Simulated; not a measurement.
## CaZnC2O6 (R-3): Zn_i (4-fold void), q = −1

How does the lattice of CaZnC2O6 (R-3) respond to Zn_i (4-fold void) at charge −1, and which states lie at the filling edge? The model is a cell of 80 host atoms with 1 Zn put in.

Main program and level: unnamed code; plane-wave PAW DFT, PBEsol; relaxation and single points of a defect supercell at fixed charge in a uniform background.

### 1. Set-up

The cell holds 81 atoms: 8 Ca, 9 Zn, 16 C and 48 O. Its edges and angles: a = 11.991 Å, b = 11.991 Å, c = 11.991 Å, α = 47.3°, β = 47.3°, γ = 47.3°. It derives from CaZnC2O6 (space group R-3). Nearest the centre at fractional (0.182, 0.182, 0.182): Zn81 at 0.00 Å, C4 at 1.93 Å, O6 at 1.95 Å, O7 at 1.95 Å, O5 at 1.95 Å, Zn2 at 2.18 Å, O19 at 2.30 Å, O50 at 2.30 Å. The cell carries charge −1.

The host's dielectric constants go in as inputs: (3.38, 3.38, 2.61) for the electrons alone, (10.54, 10.54, 8.61) with the ions, from a response run on this crystal (DFPT, PBEsol) at that run's own cell.

The cell's shortest repeat is 9.6 Å.

The run is spin-polarised, with the moment locked to 1 μB.

### 2. Geometry, PBEsol

Each atom starts 0.05 Å or so off its site in a random direction: a symmetric start keeps its symmetry, and would miss off-centre moves and Jahn–Teller distortions. Forces are taken at one point at (¼, ¼, ¼). The cell holds 1 electron more than the neutral one, with a uniform background that keeps it neutral on the whole. The electron count is odd, so at least one spin is unpaired; this run locks the moment at 1 μB.

The input, qm1_M1.relax/input.yaml:

```yaml
crystal:
  lattice:
    - [4.80970327, 2.77688344, 10.62710257]
    - [-4.80970327, 2.77688344, 10.62710257]
    - [0.0, -5.55376699, 10.62710255]
  atoms:
    - { symbol: Ca, position: [0.0, 0.0, 0.0] }
    - { symbol: Zn, position: [0.25, 0.25, 0.25] }
    - { symbol: C, position: [0.37886208, 0.37886208, 0.37886208] }
    - { symbol: C, position: [0.12113792, 0.12113792, 0.12113792] }
    - { symbol: O, position: [0.36525568, 0.01819241, 0.25096024] }
    - { symbol: O, position: [0.25096024, 0.36525568, 0.01819241] }
    - { symbol: O, position: [0.01819241, 0.25096024, 0.36525568] }
    - { symbol: O, position: [0.13474432, 0.48180759, 0.24903976] }
    - { symbol: O, position: [0.24903976, 0.13474432, 0.48180759] }
    - { symbol: O, position: [0.48180759, 0.24903976, 0.13474432] }
    - { symbol: Ca, position: [0.0, 0.0, 0.5] }
    - { symbol: Zn, position: [0.25, 0.25, 0.75] }
    - { symbol: C, position: [0.37886208, 0.37886208, 0.87886208] }
    - { symbol: C, position: [0.12113792, 0.12113792, 0.62113792] }
    - { symbol: O, position: [0.36525568, 0.01819241, 0.75096024] }
    - { symbol: O, position: [0.25096024, 0.36525568, 0.51819241] }
    - { symbol: O, position: [0.01819241, 0.25096024, 0.86525568] }
    - { symbol: O, position: [0.13474432, 0.48180759, 0.74903976] }
    - { symbol: O, position: [0.24903976, 0.13474432, 0.98180759] }
    - { symbol: O, position: [0.48180759, 0.24903976, 0.63474432] }
    - { symbol: Ca, position: [0.0, 0.5, 0.0] }
    - { symbol: Zn, position: [0.25, 0.75, 0.25] }
    - { symbol: C, position: [0.37886208, 0.87886208, 0.37886208] }
    - { symbol: C, position: [0.12113792, 0.62113792, 0.12113792] }
    - { symbol: O, position: [0.36525568, 0.51819241, 0.25096024] }
    - { symbol: O, position: [0.25096024, 0.86525568, 0.01819241] }
    - { symbol: O, position: [0.01819241, 0.75096024, 0.36525568] }
    - { symbol: O, position: [0.13474432, 0.98180759, 0.24903976] }
    - { symbol: O, position: [0.24903976, 0.63474432, 0.48180759] }
    - { symbol: O, position: [0.48180759, 0.74903976, 0.13474432] }
    - { symbol: Ca, position: [0.0, 0.5, 0.5] }
    - { symbol: Zn, position: [0.25, 0.75, 0.75] }
    - { symbol: C, position: [0.37886208, 0.87886208, 0.87886208] }
    - { symbol: C, position: [0.12113792, 0.62113792, 0.62113792] }
    - { symbol: O, position: [0.36525568, 0.51819241, 0.75096024] }
    - { symbol: O, position: [0.25096024, 0.86525568, 0.51819241] }
    - { symbol: O, position: [0.01819241, 0.75096024, 0.86525568] }
    - { symbol: O, position: [0.13474432, 0.98180759, 0.74903976] }
    - { symbol: O, position: [0.24903976, 0.63474432, 0.98180759] }
    - { symbol: O, position: [0.48180759, 0.74903976, 0.63474432] }
    - { symbol: Ca, position: [0.5, 0.0, 0.0] }
    - { symbol: Zn, position: [0.75, 0.25, 0.25] }
    - { symbol: C, position: [0.87886208, 0.37886208, 0.37886208] }
    - { symbol: C, position: [0.62113792, 0.12113792, 0.12113792] }
    - { symbol: O, position: [0.86525568, 0.01819241, 0.25096024] }
    - { symbol: O, position: [0.75096024, 0.36525568, 0.01819241] }
    - { symbol: O, position: [0.51819241, 0.25096024, 0.36525568] }
    - { symbol: O, position: [0.63474432, 0.48180759, 0.24903976] }
    - { symbol: O, position: [0.74903976, 0.13474432, 0.48180759] }
    - { symbol: O, position: [0.98180759, 0.24903976, 0.13474432] }
    - { symbol: Ca, position: [0.5, 0.0, 0.5] }
    - { symbol: Zn, position: [0.75, 0.25, 0.75] }
    - { symbol: C, position: [0.87886208, 0.37886208, 0.87886208] }
    - { symbol: C, position: [0.62113792, 0.12113792, 0.62113792] }
    - { symbol: O, position: [0.86525568, 0.01819241, 0.75096024] }
    - { symbol: O, position: [0.75096024, 0.36525568, 0.51819241] }
    - { symbol: O, position: [0.51819241, 0.25096024, 0.86525568] }
    - { symbol: O, position: [0.63474432, 0.48180759, 0.74903976] }
    - { symbol: O, position: [0.74903976, 0.13474432, 0.98180759] }
    - { symbol: O, position: [0.98180759, 0.24903976, 0.63474432] }
    - { symbol: Ca, position: [0.5, 0.5, 0.0] }
    - { symbol: Zn, position: [0.75, 0.75, 0.25] }
    - { symbol: C, position: [0.87886208, 0.87886208, 0.37886208] }
    - { symbol: C, position: [0.62113792, 0.62113792, 0.12113792] }
    - { symbol: O, position: [0.86525568, 0.51819241, 0.25096024] }
    - { symbol: O, position: [0.75096024, 0.86525568, 0.01819241] }
    - { symbol: O, position: [0.51819241, 0.75096024, 0.36525568] }
    - { symbol: O, position: [0.63474432, 0.98180759, 0.24903976] }
    - { symbol: O, position: [0.74903976, 0.63474432, 0.48180759] }
    - { symbol: O, position: [0.98180759, 0.74903976, 0.13474432] }
    - { symbol: Ca, position: [0.5, 0.5, 0.5] }
    - { symbol: Zn, position: [0.75, 0.75, 0.75] }
    - { symbol: C, position: [0.87886208, 0.87886208, 0.87886208] }
    - { symbol: C, position: [0.62113792, 0.62113792, 0.62113792] }
    - { symbol: O, position: [0.86525568, 0.51819241, 0.75096024] }
    - { symbol: O, position: [0.75096024, 0.86525568, 0.51819241] }
    - { symbol: O, position: [0.51819241, 0.75096024, 0.86525568] }
    - { symbol: O, position: [0.63474432, 0.98180759, 0.74903976] }
    - { symbol: O, position: [0.74903976, 0.63474432, 0.98180759] }
    - { symbol: O, position: [0.98180759, 0.74903976, 0.63474432] }
    - { symbol: Zn, position: [0.181599, 0.181599, 0.181599] }
  host:
    repeats: [2, 2, 2]
    atoms:
      - { symbol: Ca, position: [0.0, 0.0, 0.0] }
      - { symbol: Zn, position: [0.5, 0.5, 0.5] }
      # ... 8 more atoms of the perfect host
total_charge: -1
basis:
  ecutwfc: 420
  xc_grid: 2
hamiltonian:
  xc: pbesol
kpoints:
  mp_grid: { grid: [1, 1, 1], shift: [0.25, 0.25, 0.25] }
magnetization:
  spin_polarized: true
  initial_magnetization: 1
  spin_locking: { lock_magnetization: hard }
scf:
  occupations: { method: fixed }
  max_iter: 100
output:
  forces: true
  charged_corrections:
    epsilon: [3.38, 3.38, 2.61]
    static_epsilon: [10.54, 10.54, 8.61]
    defect_position: [0.181599, 0.181599, 0.181599]
relax:
  f_tol: 0.02
  max_steps: 80
  random_displacement: { amplitude: 0.05, seed: 7271 }
checkpoint:
  write: "../qm1_M1.relax.run"
  compress: false
  write_wavefunctions: true
  write_every: 100000
```

Launch:

```bash
dft run input.yaml --threads 4 --pin off --max-ram 7536MiB --backend cpu --events-out ev --progress --plain --runs-dir out
```

Numbers of over 12 decimals in the logs are rounded to 6 here.

Output:

```text
[... repeated set-up lines and file paths are left out, and long positions are rounded to six places ...]
Engine: dft, aarch64-unknown-linux-gnu
Pseudopotentials: kind: paw
Pseudopotential: Ca, paw, valence charge 10, recommended cutoff 420 eV (normal), Ca.paw
Pseudopotential: Zn, paw, valence charge 12, recommended cutoff 420 eV (normal), Zn.paw
Pseudopotential: C, paw, valence charge 4, recommended cutoff 420 eV (normal), C.paw
Pseudopotential: O, paw, valence charge 6, recommended cutoff 420 eV (normal), O.paw
Functional definition: PBEsol
  exchange = pbesol_x
  correlation = pbesol_c
Crystal: 81 atoms, lattice volume = 851.613 Å³
Basis set: ecut = 420 eV, 16631 PW (Γ), exchange–correlation on 162×162×162 points (8 copies of the dense FFT grid, shifted against one another)
Bands: 352, of which v1, the nominal top of the filled ones, is band 271 counted from 1 (270 counted from 0)
Symmetry: 1 space group operations
k-points: 1
Non-local potential: Ca, projectors of the file, l = 0: 3, l = 1: 2, l = 2: 2
Non-local potential: Zn, projectors of the file, l = 0: 2, l = 1: 2, l = 2: 3, l = 3: 1
Non-local potential: C, projectors of the file, l = 0: 2, l = 1: 2, l = 2: 1
Non-local potential: O, projectors of the file, l = 0: 2, l = 1: 2, l = 2: 1
PAW form: soft (Blöchl's): semilocal exchange-correlation on the pseudo side does not see the compensation charge
PAW frozen core: Ca, regenerated for the run's functional, and the local potential with it (the file was generated under x = pbe(κ = 0.804, μ = 0.219515), c = pbe(β = 0.066725))
PAW frozen core: Zn, regenerated for the run's functional, and the local potential with it (the file was generated under x = pbe(κ = 0.804, μ = 0.219515), c = pbe(β = 0.066725))
PAW frozen core: C, regenerated for the run's functional, and the local potential with it (the file was generated under x = pbe(κ = 0.804, μ = 0.219515), c = pbe(β = 0.066725))
PAW frozen core: O, regenerated for the run's functional, and the local potential with it (the file was generated under x = pbe(κ = 0.804, μ = 0.219515), c = pbe(β = 0.066725))
PAW one-centre angular grid: Ca, 110 points (default); XC on 64 Gauss nodes
PAW one-centre angular grid: Zn, 590 points (default); XC on 64 Gauss nodes
PAW one-centre angular grid: C, 110 points (default); XC on 64 Gauss nodes
PAW one-centre angular grid: O, 110 points (default); XC on 64 Gauss nodes
Initial density: superposition of atomic densities (chi_scale 0.1, normalization cell, long waves kept (reshape's long-wave potential 0.46 eV rms))
Starting moments: Σ|m| = 1 μB on 81 of 81 sites
Initial wavefunctions: pseudopotential atomic-orbital guess
Functional: x = pbesol(κ = 0.804, μ = 0.123457), c = pbesol(β = 0.046)
SCF iter   1: F=—  HF=-74804.028799 eV  |F-HF|=—  |Δ(HF+E_count)|=         —  Δρ=6.00e-2 (↑6.00e-2 ↓5.84e-2)  dr2=1.49e2  dr2_m=1.70e-1  M=1.000 μB ∫|m|=1.046 μB  β_m=0.30  ethr=3.10e-3  ⟨swp⟩=10.0  Hψ=2234  notcnv=0  defer=154
preconditioner: auto → Resta (q_TF=auto, 2.530 Å⁻¹)  ε∞=4.1  [insulator: Δε(μ)=0.129 eV  Ē_g=16.598 eV  n_scr=218 (ndim 8)  ℏωp=29.2 eV  f_vac=0.000  ε∞_Penn≈4.1]
spin=Collinear: Resta preconditioning applied to the charge; magnetization (m = ρ↑ − ρ↓) channel mixes plain (no charge-response kernel on spin).
SCF iter   2: F=—  HF=-74772.605025 eV  |F-HF|=—  |Δ(HF+E_count)|=    3.14e1  Δρ=3.55e-2 (↑3.50e-2 ↓3.55e-2)  dr2=5.40e1  dr2_m=5.53e-2  M=1.000 μB ∫|m|=1.023 μB  β_m=0.48  ethr=3.10e-3  ⟨swp⟩=4.0  Hψ=1301  notcnv=0  defer=153
SCF iter   3: F=—  HF=-74757.310499 eV  |F-HF|=—  |Δ(HF+E_count)|=    1.53e1  Δρ=1.36e-2 (↑1.36e-2 ↓1.31e-2)  dr2=6.19e0  dr2_m=3.34e-2  M=1.000 μB ∫|m|=1.064 μB  β_m=0.51  ethr=3.10e-3  ⟨swp⟩=6.0  Hψ=1295  notcnv=0  defer=158
SCF iter   4: F=—  HF=-74755.829323 eV  |F-HF|=—  |Δ(HF+E_count)|=    1.48e0  Δρ=5.81e-3 (↑5.81e-3 ↓5.40e-3)  dr2=1.21e0  dr2_m=1.20e-2  M=1.000 μB ∫|m|=1.095 μB  β_m=0.65  ethr=1.14e-3  ⟨swp⟩=3.5  Hψ=900  notcnv=0  defer=158
SCF iter   5: F=—  HF=-74755.682599 eV  |F-HF|=—  |Δ(HF+E_count)|=   1.47e-1  Δρ=2.53e-3 (↑2.53e-3 ↓2.45e-3)  dr2=1.92e-1  dr2_m=1.92e-3  M=1.000 μB ∫|m|=1.125 μB  β_m=0.71  ethr=2.23e-4  ⟨swp⟩=5.0  Hψ=1110  notcnv=0  defer=159
SCF iter   6: F=—  HF=-74755.691064 eV  |F-HF|=—  |Δ(HF+E_count)|=   8.46e-3  Δρ=1.06e-3 (↑1.06e-3 ↓1.04e-3)  dr2=3.74e-2  dr2_m=1.80e-4  M=1.000 μB ∫|m|=1.135 μB  β_m=0.74  ethr=3.56e-5  ⟨swp⟩=4.5  Hψ=1262  notcnv=0  defer=159
SCF iter   7: F=—  HF=-74755.695305 eV  |F-HF|=—  |Δ(HF+E_count)|=   4.24e-3  Δρ=6.00e-4 (↑5.77e-4 ↓6.00e-4)  dr2=1.57e-2  dr2_m=8.45e-5  M=1.000 μB ∫|m|=1.147 μB  β_m=0.63  ethr=6.92e-6  ⟨swp⟩=5.0  Hψ=1093  notcnv=0  defer=159
SCF iter   8: F=—  HF=-74755.692721 eV  |F-HF|=—  |Δ(HF+E_count)|=   2.58e-3  Δρ=1.97e-4 (↑1.93e-4 ↓1.97e-4)  dr2=9.59e-4  dr2_m=1.67e-5  M=1.000 μB ∫|m|=1.149 μB  β_m=0.69  ethr=2.91e-6  ⟨swp⟩=4.0  Hψ=943  notcnv=0  defer=159
SCF iter   9: F=—  HF=-74755.694302 eV  |F-HF|=—  |Δ(HF+E_count)|=   1.58e-3  Δρ=1.13e-4 (↑1.13e-4 ↓1.05e-4)  dr2=3.02e-4  dr2_m=4.61e-6  M=1.000 μB ∫|m|=1.151 μB  β_m=0.69  ethr=1.77e-7  ⟨swp⟩=2.0  Hψ=1089  notcnv=0  defer=159
[...]
relax step  11: F+E_penalty+E_count = -74762.45230309 eV  Δ(F+E_penalty+E_count) = -2.617e-3 eV  max|allowed force component| = 6.325e-2 eV/Å  Δτ_max = 0.0094 Å  (7 SCF iters, dr2 threshold 7.98e-7 eV, accepted)
relax step  12: F+E_penalty+E_count = -74762.45404166 eV  Δ(F+E_penalty+E_count) = -1.739e-3 eV  max|allowed force component| = 4.311e-2 eV/Å  Δτ_max = 0.0104 Å  (8 SCF iters, accepted)
relax step  13: F+E_penalty+E_count = -74762.45482719 eV  Δ(F+E_penalty+E_count) = -7.855e-4 eV  max|allowed force component| = 2.981e-2 eV/Å  Δτ_max = 0.0084 Å  (6 SCF iters, dr2 threshold 7.43e-7 eV, accepted)
relax step  14: F+E_penalty+E_count = -74762.45520838 eV  Δ(F+E_penalty+E_count) = -3.812e-4 eV  max|allowed force component| = 2.309e-2 eV/Å  Δτ_max = 0.0051 Å  (6 SCF iters, dr2 threshold 4.13e-7 eV, accepted)
relax step  15: F+E_penalty+E_count = -74762.45549751 eV  Δ(F+E_penalty+E_count) = -2.891e-4 eV  max|allowed force component| = 2.251e-2 eV/Å  Δτ_max = 0.0063 Å  (7 SCF iters, accepted)
relax step  16: F+E_penalty+E_count = -74762.45521503 eV  Δ(F+E_penalty+E_count) = +2.825e-4 eV  max|allowed force component| = 6.617e-2 eV/Å  Δτ_max = 0.0234 Å  (9 SCF iters, rejected (line search))
[...]
relax step  17: F+E_penalty+E_count = -74762.45590944 eV  Δ(F+E_penalty+E_count) = -4.119e-4 eV  max|allowed force component| = 1.853e-2 eV/Å  Δτ_max = 0.0112 Å  (8 SCF iters, accepted)
NSCF: frozen V_eff on 1 k-points
the band table was solved once a step of the walk had ended and its energy, with any forces and stress, was formed, with the checks that follow a solve (2967 applications of the Hamiltonian). They found nothing against the state; [...]
SCF converged after 8 iterations
Stability checked in part: among states of this total moment the steps that led to this state did not find it unstable. No probe was made; neither looks for a lower state of another moment (fixed_total_moment; see scf.lower_state_search)
Magnetization: 1.0000 μB (271.0000 up, 270.0000 down)
Absolute magnetization: 1.0778 μB (∫|ρ↑−ρ↓|, with the PAW one-centre terms)
Spin contamination: 0.0018 ħ² per cell (⟨S²⟩ above its minimum at these occupations)
Per-site moments (μB) at R_I (Å): [(-5.140287261549944e-5, 0.950170), (0.089247, 0.821142), (0.000190381, 0.532605), [... 78 left out ...]
Free energy (F): -74762.455909 eV
Harris-Foulkes:  -74762.455909 eV  (|F-HF|=2.46e-8)
Internal energy: -74762.455909 eV  (E = F + TS)
E sigma→0 (E₀):  -74762.455909 eV
Fermi energy:    8.235785 (↑ 8.235785, ↓ 8.124604) eV
--- Per-component energies (eV) ---
  E_band       = -1775.396801
  E_kinetic    = 13307.131068
  E_local      = -41087.152518  (includes V_loc(G=0)·N_el)
  E_nonlocal   = 8882.984362
  E_hartree    = 15195.420798
  E_xc         = -6547.960502
  E_vxc        = -7246.156513  (∫ρ·V_xc dr)
  E_paw        = -31727.483950  (= ΣΔE_a)
  E_vpaw       = -6023.161318  (= ΣTr[D̂ρ^β])
  E_aug_tail   = 0.115610  (compensation charges beyond the density's cutoff)
  E_ewald      = -32795.668755
  E_core_change = 10.157977  (= ΣΔE_core)
  E_smearing   = -0.000000  (= −TS)
  E_closure    = -0.000000  (closes the sum)
  E_deformation_potential = -14.441832  (in the stress; not in F)
  Σ components = -74762.455909   (vs F -74762.455909, Δ=0.00e0)
--- Forces (eV/Å), atoms counted from 1 ---
  atom   1  Ca    -0.00008546     0.00004336    -0.00199767
  atom   2  Zn    -0.00000939     0.00050416    -0.00062947
  [... 1 atom left out ...]
  atom   4  C     -0.00002457    -0.00158875     0.01235603
  atom   5  O      0.00278321     0.00295301     0.00230094
  atom   6  O     -0.00419599    -0.00094138     0.00167559
  atom   7  O      0.00177829    -0.00340291     0.00200208
  [... 11 atoms left out ...]
  atom  19  O      0.00034981     0.00345496    -0.00203655
  [... 8 atoms left out ...]
  atom  28  O      0.00198472    -0.00144640    -0.00218189
  [... 12 atoms left out ...]
  atom  41  Ca     0.00282623     0.00080904     0.00006731
  [... 8 atoms left out ...]
  atom  50  O     -0.00316020    -0.00077407    -0.00271675
  [... 30 atoms left out ...]
  atom  81  Zn    -0.00035842     0.00011438    -0.00245983
  max |Σ_I F_I| component: 8.07e-5 eV/Å
--- Charged-cell corrections in eV (Makov–Payne, q = -1.000 e, ε = [10.540, 10.540, 8.610]) ---
  F (periodic)     = -74762.455909  (uncorrected; the corrections below are reported, never added to it)
  E_corr1          = +0.214984  (monopole, q²α_M/2ε̄L, of the cell on which ε is isotropic)
  F Makov-Payne    = -74762.240926  (F + E_corr1; no measured alignment; for a localised charge, not one spread in a band: unchecked)
  no potential alignment in this run, which stands beside a crystal: run the host's input off dft write-host-input, and read the two finished runs by dft place-levels (neither reads a slab, a wire or a sheet, whose cell leaves a vacuum)
--- Band table (eV) ---
  k-point 0 ↑: bands = ["-32.1196", "-32.1187", "-32.1183", "-32.1033", [... 344 left out ...] "15.9131", "15.9383", "16.1640", "16.2112"]
  k-point 0 ↓: bands = ["-32.1194", "-32.1185", "-32.1181", "-32.1034", [... 344 left out ...] "15.9243", "16.0241", "16.1887", "16.2482"]
--- Relaxed structure (17 steps of the walk, 16 accepted, 0 SCFs on fresh bases) ---
  F+E_penalty+E_count = -74762.45590944 eV   max|allowed force component| = 1.853e-2 eV/Å
  atoms:
    - { symbol: Ca, position: [-0.000574, -0.000293, -0.000295] }
    - { symbol: Zn, position: [0.269517, 0.269770, 0.269810] }
    [... 1 atom left out ...]
    - { symbol: C, position: [0.131332, 0.131430, 0.131452] }
    - { symbol: O, position: [0.406432, -0.012750, 0.228471] }
    - { symbol: O, position: [0.228175, 0.406642, -0.012739] }
    - { symbol: O, position: [-0.013025, 0.228366, 0.406599] }
    [... 11 atoms left out ...]
    - { symbol: O, position: [0.260007, 0.110421, 0.982452] }
    [... 8 atoms left out ...]
    - { symbol: O, position: [0.110368, 0.982408, 0.260240] }
    [... 12 atoms left out ...]
    - { symbol: Ca, position: [0.510388, 0.002926, -0.026477] }
    [... 8 atoms left out ...]
    - { symbol: O, position: [0.982284, 0.260160, 0.110538] }
    [... 30 atoms left out ...]
    - { symbol: Zn, position: [0.194001, 0.194181, 0.194211] }
```

The job ended after 9 min (4 threads of Arm Neoverse V1, shared host; peak memory 3.6 GiB).

Relaxation path:

| step | energy less that of the first step (eV) | largest force component (eV/Å) |
| --- | --- | --- |
| 1 | 0.0000 | 4.5776 |
| 2 | -3.5512 | 2.9090 |
| 3 | -5.5665 | 3.0492 |
| 4 | -6.0457 | 1.1183 |
| 5 | -6.2516 | 0.7696 |
| 6 | -6.5602 | 0.5676 |
| 7 | -6.6597 | 1.1204 |
| 8 | -6.7379 | 0.2464 |
| 9 | -6.7471 | 0.3542 |
| 10 | -6.7552 | 0.1000 |
| 11 | -6.7578 | 0.0632 |
| 12 | -6.7596 | 0.0431 |
| 13 | -6.7603 | 0.0298 |
| 14 | -6.7607 | 0.0231 |
| 15 | -6.7610 | 0.0225 |
| 16 | -6.7607 | 0.0662 |
| 17 | -6.7614 | 0.0185 |

Relaxation step 16 was tried and not accepted.

The atoms that moved most (Å, from the sites as typed, ahead of the random displacement):

| atom | dx | dy | dz | length |
| --- | --- | --- | --- | --- |
| Zn2 | 0.000 | 0.000 | 0.629 | 0.629 |
| O7 | -0.041 | -0.378 | -0.131 | 0.402 |
| O6 | -0.308 | 0.224 | -0.130 | 0.402 |
| O5 | 0.348 | 0.154 | -0.129 | 0.402 |
| Zn81 | 0.000 | 0.000 | 0.401 | 0.401 |
| C4 | 0.000 | 0.000 | 0.329 | 0.329 |
| O8 | -0.056 | 0.090 | 0.302 | 0.320 |
| O9 | -0.050 | -0.094 | 0.301 | 0.319 |

The largest force component ends at 0.0185 eV/Å, within the tolerance of 0.02 eV/Å. The energy fell by 6.76 eV, counted from the randomly displaced start.

Neighbours of Zn81 at the end:

| atom | distance (Å) |
| --- | --- |
| C4 | 2.000 |
| O7 | 2.068 |
| O5 | 2.068 |
| O6 | 2.068 |
| Zn2 | 2.409 |
| O28 | 2.780 |
| O50 | 2.781 |
| O19 | 2.782 |

(Part 1 of 3 ends here.)

[Logs are printed without paths, hosts, clocks, repeated set-up lines and the standing remarks that a program may print on its own settings, such as how far it seeks lower states.]

[Hosts, paths, dates, database ids (printed as entryN), source tags and the programs' standing remarks are cut or masked in the printed files.]

[A defect's name tells the site on which it was built; relaxed atoms can leave that site.]

[For some hosts the program warned that the k-mesh of the response run may be too coarse for force constants and the static dielectric constant; such warnings are not shown here.]
